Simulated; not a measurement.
## ZnO (P6_3mc):O_i (6-fold void), thermodynamic levels from a 72-atom cell

Wanted: the transition levels of a self-interstitial in ZnO (P6_3mc), from a cell of 72 host atoms with 1 O put in.

Calculated with an electronic-structure code; place-levels on r2SCAN runs: charge-transition levels and formation energies with image-charge correction and potential alignment at the atomic sites; PAW set soft_1.

The experiments to compare with:

“Band structure of ZnO from resonant x-ray emission spectroscopy” (2008, arxiv:0805.4641) quotes from earlier work for ZnO, wurtzite (bulk crystal): band gap (fundamental direct gap at Gamma, experimental literature value) 3.4 eV [Rounded literature value quoted in passing for comparison with theory; sample, method and …].

## 1. The starting structure

The cell holds 73 atoms: 36 Zn and 37 O. Cell: a = 9.705 Å, b = 9.705 Å, c = 10.424 Å, α = 90.0°, β = 90.0°, γ = 120.0°. It derives from ZnO (space group P6_3mc). Nearest the centre at fractional (0.719, 0.772, 0.345): O73 at 0.00 Å, Zn70 at 1.89 Å, O68 at 1.89 Å, O67 at 1.90 Å, O43 at 1.90 Å, Zn65 at 1.90 Å, Zn41 at 1.90 Å, Zn62 at 2.92 Å.

The host's dielectric constants go in as inputs: (5.30, 5.30, 5.34) for the electrons alone, (10.07, 10.07, 10.93) with the ions, from a response run on this crystal (DFPT, PBEsol) at that run's own cell.

The cell's shortest repeat is 9.7 Å.

## 2. What was run first

Levels follow from differences of total energies between charge states, each relaxed by itself.

Each atom starts 0.05 Å or so off its site in a random direction: a symmetric start keeps its symmetry, and would miss off-centre moves and Jahn–Teller distortions. Forces are taken at one point at (¼, ¼, ¼). The cell holds 2 electrons more than the neutral one, with a uniform background that keeps it neutral on the whole.

The sampling was tested on the host first: at the k-points planned (1x1x1 shifted 0.25 0.25 0.25) its energy lies -0.008 eV an atom from the dense-mesh value, under the bound of 0.02 eV set for this test; that bounds the host's error, not the defect's.

One of the inputs; charge, spin and start change from state to state.

qm2.relax/input.yaml reads:

```yaml
crystal:
  lattice:
    - [9.70468648, 0.0, 0.0]
    - [-4.85234324, 8.40450503, 0.0]
    - [0.0, 0.0, 10.424417]
  atoms:
    - { symbol: Zn, position: [0.22222222, 0.11111111, 0.25020876] }
    - { symbol: Zn, position: [0.11111111, 0.22222222, 0.00020876] }
[... 17 atom lines left out ...]
    - { symbol: O, position: [0.11111111, 0.88888889, 0.18994624] }
[... 1 atom line left out ...]
    - { symbol: Zn, position: [0.11111111, 0.88888889, 0.50020876] }
[... 10 atom lines left out ...]
    - { symbol: Zn, position: [0.55555556, 0.44444444, 0.25020876] }
[... 1 atom line left out ...]
    - { symbol: O, position: [0.55555556, 0.44444444, 0.43994624] }
    - { symbol: O, position: [0.44444444, 0.55555556, 0.18994624] }
[... 1 atom line left out ...]
    - { symbol: Zn, position: [0.44444444, 0.55555556, 0.50020876] }
[... 2 atom lines left out ...]
    - { symbol: Zn, position: [0.55555556, 0.77777778, 0.25020876] }
[... 1 atom line left out ...]
    - { symbol: O, position: [0.55555556, 0.77777778, 0.43994624] }
[... 2 atom lines left out ...]
    - { symbol: Zn, position: [0.44444444, 0.88888889, 0.50020876] }
[... 2 atom lines left out ...]
    - { symbol: Zn, position: [0.88888889, 0.11111111, 0.25020876] }
[... 1 atom line left out ...]
    - { symbol: O, position: [0.88888889, 0.11111111, 0.43994624] }
[... 8 atom lines left out ...]
    - { symbol: O, position: [0.77777778, 0.55555556, 0.18994624] }
[... 1 atom line left out ...]
    - { symbol: Zn, position: [0.77777778, 0.55555556, 0.50020876] }
[... 2 atom lines left out ...]
    - { symbol: Zn, position: [0.88888889, 0.77777778, 0.25020876] }
    - { symbol: Zn, position: [0.77777778, 0.88888889, 0.00020876] }
    - { symbol: O, position: [0.88888889, 0.77777778, 0.43994624] }
    - { symbol: O, position: [0.77777778, 0.88888889, 0.18994624] }
[... 1 atom line left out ...]
    - { symbol: Zn, position: [0.77777778, 0.88888889, 0.50020876] }
[... 1 atom line left out ...]
    - { symbol: O, position: [0.77777778, 0.88888889, 0.68994624] }
    - { symbol: O, position: [0.719085, 0.771503, 0.345078] }
  host:
    repeats: [3, 3, 2]
    atoms:
      - { symbol: Zn, position: [0.66666667, 0.33333333, 0.50041752] }
      - { symbol: Zn, position: [0.33333333, 0.66666667, 0.00041752] }
      - { symbol: O, position: [0.66666667, 0.33333333, 0.87989248] }
      - { symbol: O, position: [0.33333333, 0.66666667, 0.37989248] }
total_charge: -2
basis:
  ecutwfc: 500
  xc_grid: 2
hamiltonian:
  xc: r2scan
  pseudopotentials: { kind: paw, paw: { folder: soft_1 } }
kpoints:
  mp_grid: { grid: [1, 1, 1], shift: [0.25, 0.25, 0.25] }
scf:
  occupations: { method: fixed }
  max_iter: 80
output:
  forces: true
  charged_corrections:
    epsilon: [5.3, 5.3, 5.34]
    static_epsilon: [10.07, 10.07, 10.93]
    defect_position: [0.719085, 0.771503, 0.345078]
relax:
  f_tol: 0.02
  max_steps: 80
  random_displacement: { amplitude: 0.05, seed: 3950 }
checkpoint:
  write: "../qm2.relax.run"
  compress: false
  write_wavefunctions: true
  write_every: 100000
```

Run with:

```
$ dft run input.yaml --threads 4 --pin off --max-ram 15073MiB --backend cpu --events-out ev --progress --plain --runs-dir out
```

The relaxed structure is kept and the sampling changed to a 2×2×2 shifted mesh.

The run of this state that the levels use, under r2SCAN:

qm2.point/input.yaml reads:

```yaml
crystal:
  checkpoint: "../qm2.relax.run"
  host: checkpoint
total_charge: -2
basis:
  ecutwfc: 500
  xc_grid: 2
hamiltonian:
  xc: r2scan
  pseudopotentials: { kind: paw, paw: { folder: soft_1 } }
kpoints:
  mp_grid: { grid: [2, 2, 2], shift: [0.5, 0.5, 0.5] }
scf:
  occupations: { method: fermi_dirac, width: 0.01 }
  max_iter: 80
output:
  forces: true
  eigenvalues: true
  charged_corrections:
    epsilon: [5.3, 5.3, 5.34]
    static_epsilon: [10.07, 10.07, 10.93]
    defect_position: [0.719085, 0.771503, 0.345078]
  eigenstates: { localisation: true }
  populations: true
checkpoint:
  read: "../qm2.relax.run"
  write: "../qm2.point.run"
  compress: false
  write_wavefunctions: false
  write_every: 100000
```

Relaxations under r2SCAN at one point at (¼, ¼, ¼); times on 4 threads of Arm Neoverse V2, shared host:

| charge | moment (μB) | occupations | outcome | steps | largest displacement against the far atoms (Å) | time |
| --- | --- | --- | --- | --- | --- | --- |
| −2 | 0 | fixed | converged | 7 | 0.88 | 4.1 min |
| −2 | 2 | fixed | converged | 16 | 0.98 | 19 min |
| −1 | 1 | fixed | converged | 17 | 1.05 | 21 min |
| 0 | 0 | fixed | converged | 15 | 1.28 | 7.7 min |
| 0 | 2 | fixed | converged | 11 | 0.57 | 14 min |
| +1 | 1 | fixed | converged | 14 | 1.24 | 19 min |

Single points under r2SCAN at a 2×2×2 shifted mesh; times on 4 threads of Arm Neoverse V2, shared host:

| charge | moment (μB) | occupations | outcome | time |
| --- | --- | --- | --- | --- |
| −2 | 0 | fermi-dirac | converged | 2.9 min |
| −2 | 2 | fermi-dirac | converged | 6.8 min |
| −1 | 1 | fermi-dirac | converged | 8.2 min |
| 0 | 0 | fermi-dirac | converged | 3.6 min |
| 0 | 2 | fermi-dirac | converged | 7.8 min |
| +1 | 1 | fermi-dirac | converged | 9.7 min |

Distances (Å) from O73 to the nearest atoms after relaxation with r2SCAN:

| charge | moment (μB) | 1. | 2. | 3. | 4. | 5. | 6. |
| --- | --- | --- | --- | --- | --- | --- | --- |
| −2 | 0 | Zn 1.96 | Zn 1.96 | Zn 1.96 | Zn 2.32 | Zn 2.33 | Zn 2.34 |
| −2 | 2 | Zn 1.88 | Zn 2.07 | Zn 2.07 | O 2.18 | Zn 2.49 | Zn 2.49 |
| −1 | 1 | Zn 1.95 | Zn 2.02 | Zn 2.07 | O 2.23 | Zn 2.25 | O 2.42 |
| 0 | 0 | O 1.46 | Zn 1.93 | Zn 1.93 | O 2.66 | Zn 2.73 | Zn 2.73 |
| 0 | 2 | Zn 1.92 | Zn 1.93 | Zn 2.21 | Zn 2.23 | O 2.28 | O 2.30 |
| +1 | 1 | O 1.35 | Zn 2.01 | Zn 2.02 | O 2.66 | Zn 2.75 | O 2.81 |

## 3. Levels against the band edges, r2SCAN

A charged cell interacts with its images and the background, and its potential has another zero than the host's. place-levels removes the first by a point-charge model, screened by the static dielectric constant since the ions have relaxed around the charge, and the second by comparing potentials at atoms far from the defect.

The host is a run of the defect-free crystal in the same cutoffs, grids and k-points, so that basis and sampling errors cancel in part in the differences. The host is run in a cell of 4 atoms on a matching mesh. Its band edges are searched through the zone by a band path, so the gap is smaller than, or equal to, that on the mesh. Chemical potentials are energies per atom of O (O2 molecule), run with the same functional and cutoff.

levels.point.yaml reads:

```yaml
host:
  run: host.point.run
states: [qm2.point.run, qm2_M2.point.run, qm1_M1.point.run, q0.point.run, q0_M2.point.run, qp1_M1.point.run]
geometry_from:
  qm2.point.run: qm2.relax.run
  qm2_M2.point.run: qm2_M2.relax.run
  qm1_M1.point.run: qm1_M1.relax.run
  q0.point.run: q0.relax.run
  q0_M2.point.run: q0_M2.relax.run
  qp1_M1.point.run: qp1_M1.relax.run
  host.point.run: host.relax.run
chemical_potentials:
  O:
    energy: -565.989614
    dataset: <sha256 of the dataset>
epsilon: [5.3, 5.3, 5.34]
static_epsilon: [10.07, 10.07, 10.93]
vertical:
  - { from: qm2.point.run, to: qm2.point_neutral.run }
  - { from: qm2_M2.point.run, to: qm2_M2.point_neutral.run }
  - { from: qm1_M1.point.run, to: qm1_M1.point_neutral.run }
  - { from: qp1_M1.point.run, to: qp1_M1.point_neutral.run }
```

Run with:

```
$ dft place-levels levels.point.yaml -- --threads 4 --pin off --max-ram 15073MiB
```

Numbers of over 12 decimals in the logs are rounded to 6 here.

The program printed:

```text
[... repeated set-up lines and file paths are left out, and long positions are rounded to six places ...]
(+1/0) 0.013 eV beneath the valence edge (-0.115 eV without the band-filling correction), in the valence band
(0/-1) 1.858 eV above the valence edge, in the conduction band; not on the lower envelope
(-1/-2) 1.314 eV above the valence edge (+1.407 eV without the band-filling correction), in the conduction band; not on the lower envelope
(0/-2) 1.586 eV above the valence edge (+1.632 eV without the band-filling correction), in the conduction band: charges between them are lowest nowhere
formation energy of charge +1: +1.897 eV with the Fermi level at the valence edge
formation energy of charge 0: +1.884 eV with the Fermi level at the valence edge
formation energy of charge -1: +3.741 eV with the Fermi level at the valence edge
formation energy of charge -2: +5.056 eV with the Fermi level at the valence edge
vertical -2 to 0: no energy, since no alignment is typed
  the change from vertical[0].from (qm2.point.run) to vertical[0].to (qm2.point_neutral.run): by its potential at epsilon [5.3, 5.3, 5.34] it stands at 0.620 0.715 0.354, with an rms radius of about 3.3 Å (1.8 1.8 2.0 Å across the planes of the cell's [...]
vertical -2 to 0: no energy, since no alignment is typed
  the change from vertical[1].from (qm2_M2.point.run) to vertical[1].to (qm2_M2.point_neutral.run): by its spins about the atoms it stands at 0.577 0.758 0.449, with an rms radius of about 3.4 Å (1.7 1.7 2.4 Å across the planes of the cell's vectors); [...]
vertical -1 to 0: no energy, since no alignment is typed
  the change from vertical[2].from (qm1_M1.point.run) to vertical[2].to (qm1_M1.point_neutral.run): by its spins about the atoms it stands at 0.614 0.617 0.357, with an rms radius of about 2.4 Å (1.1 1.6 1.3 Å across the planes of the cell's vectors); [...]
vertical +1 to 0: no energy, since no alignment is typed
  the change from vertical[3].from (qp1_M1.point.run) to vertical[3].to (qp1_M1.point_neutral.run): by its potential at epsilon [5.3, 5.3, 5.34] it stands at 0.864 0.787 0.434, with an rms radius of about 0.0 Å (0.0 0.0 0.0 Å across the planes of the cell's [...]
  edges by r2scan, gap 1.235 eV; the host is sampled to repeats of 19.41 Å
  the defect's cells are sampled to repeats of 19.41 Å, like sampling
  charge +1: -140788.4859 eV with its correction of +0.273 eV, at epsilon [10.07, 10.07, 10.93], aligned at sites: +0.0638 eV, mean over 32 atomic sites at or beyond 4.85 Å from the defect at [0.7191, 0.7715, 0.3451], with +0.000023 for the charge's moments [...]
  charge 0: +0.000 eV for its dipole among its images, +0.010 omitted
  charge -1: -140772.9080 eV with its correction of +0.128 eV, at epsilon [10.07, 10.07, 10.93], aligned at sites: +0.0810 eV, mean over 32 atomic sites at or beyond 4.85 Å from the defect at [0.7191, 0.7715, 0.3451], with -0.015111 for the charge's moments [...]
  charge -2: -140764.5832 eV with its correction of +0.606 eV, at epsilon [10.07, 10.07, 10.93], aligned at sites: +0.1157 eV, mean over 32 atomic sites at or beyond 4.85 Å from the defect at [0.7191, 0.7715, 0.3451], with -0.000833 for the charge's moments [...]
  charge 0: states[4] (q0_M2.point.run) stands 1.241 eV higher, with a moment of 2.00 μB against 0.00
  charge -2: states[1] (qm2_M2.point.run) stands 1.104 eV higher, with a moment of 2.00 μB against 0.00
  of states[5] (qp1_M1.point.run): a band-filling correction moves a carrier to the host's band edge, which changes its energy by -0.102 eV; its displacements don't fall off away from the defect: farther atoms stand 0.028 Å off the host's places. [...]
  of states[2] (qm1_M1.point.run): it parts from the run at its places by a charge that spreads by about 1.6 Å along one vector (1.5 Å or more is wide), by the spins about the atoms, where the cell does not tell a trapped carrier from a band state. [...]
  of states[0] (qm2.point.run): it parts from the run at its places by a charge that spreads by about 1.8 Å along one vector (1.5 Å or more is wide), by its potential at epsilon [5.3, 5.3, 5.34], taken for that of held ions (one typed too small widens it), [...]
  of states[4] (q0_M2.point.run): its displacements don't fall off away from the defect: farther atoms stand 0.035 Å off the host's places. [...]
  of states[1] (qm2_M2.point.run): it parts from the run at its places by a charge that spreads by about 2.4 Å along one vector (1.8 Å or more is wide), by the spins about the atoms, where the cell does not tell a trapped carrier from a band state. [...]
  of vertical[0].from (qm2.point.run): its displacements don't fall off away from the defect: farther atoms stand 0.072 Å off the host's places. [...]
  vertical[0].to (qm2.point_neutral.run): levels filled in part (TS 0.015 eV): its energy is of no whole electron's
  of vertical[0].to (qm2.point_neutral.run): its displacements don't fall off away from the defect: farther atoms stand 0.072 Å off the host's places. [...]
  of vertical[1].from (qm2_M2.point.run): its moments are held at its close (magnetization.spin_locking), by a field of 0.578 eV a Bohr magneton, and its energy and levels are of the state that this holds: a run that lets them go can end lower; [...]
  of vertical[2].from (qm1_M1.point.run): its displacements don't fall off away from the defect: farther atoms stand 0.054 Å off the host's places. [...]
  vertical[2].to (qm1_M1.point_neutral.run): levels filled in part (TS 0.003 eV): its energy is of no whole electron's
  of vertical[2].to (qm1_M1.point_neutral.run): its displacements don't fall off away from the defect: farther atoms stand 0.054 Å off the host's places. [...]
  of vertical[3].from (qp1_M1.point.run): its displacements don't fall off away from the defect: farther atoms stand 0.028 Å off the host's places. [...]
  of vertical[3].to (qp1_M1.point_neutral.run): its displacements don't fall off away from the defect: farther atoms stand 0.028 Å off the host's places. [...]
```

Run time: 0.62 s. Hardware: 4 threads of Arm Neoverse V2, shared host.

(Part 1 of 2 ends here.)

[Logs are printed without paths, hosts, clocks, repeated set-up lines and the standing remarks that a program may print on its own settings, such as how far it seeks lower states.]

[Hosts, paths, dates, database ids (printed as entryN), source tags and the programs' standing remarks are cut or masked in the printed files.]

[Where a table of states has a column of steps, it counts the stored structures, which are thinned; the runs took as many ionic steps or more.]

[A defect's name tells the site on which it was built; relaxed atoms can leave that site.]

[For some hosts the program warned that the k-mesh of the response run may be too coarse for force constants and the static dielectric constant; such warnings are not shown here.]
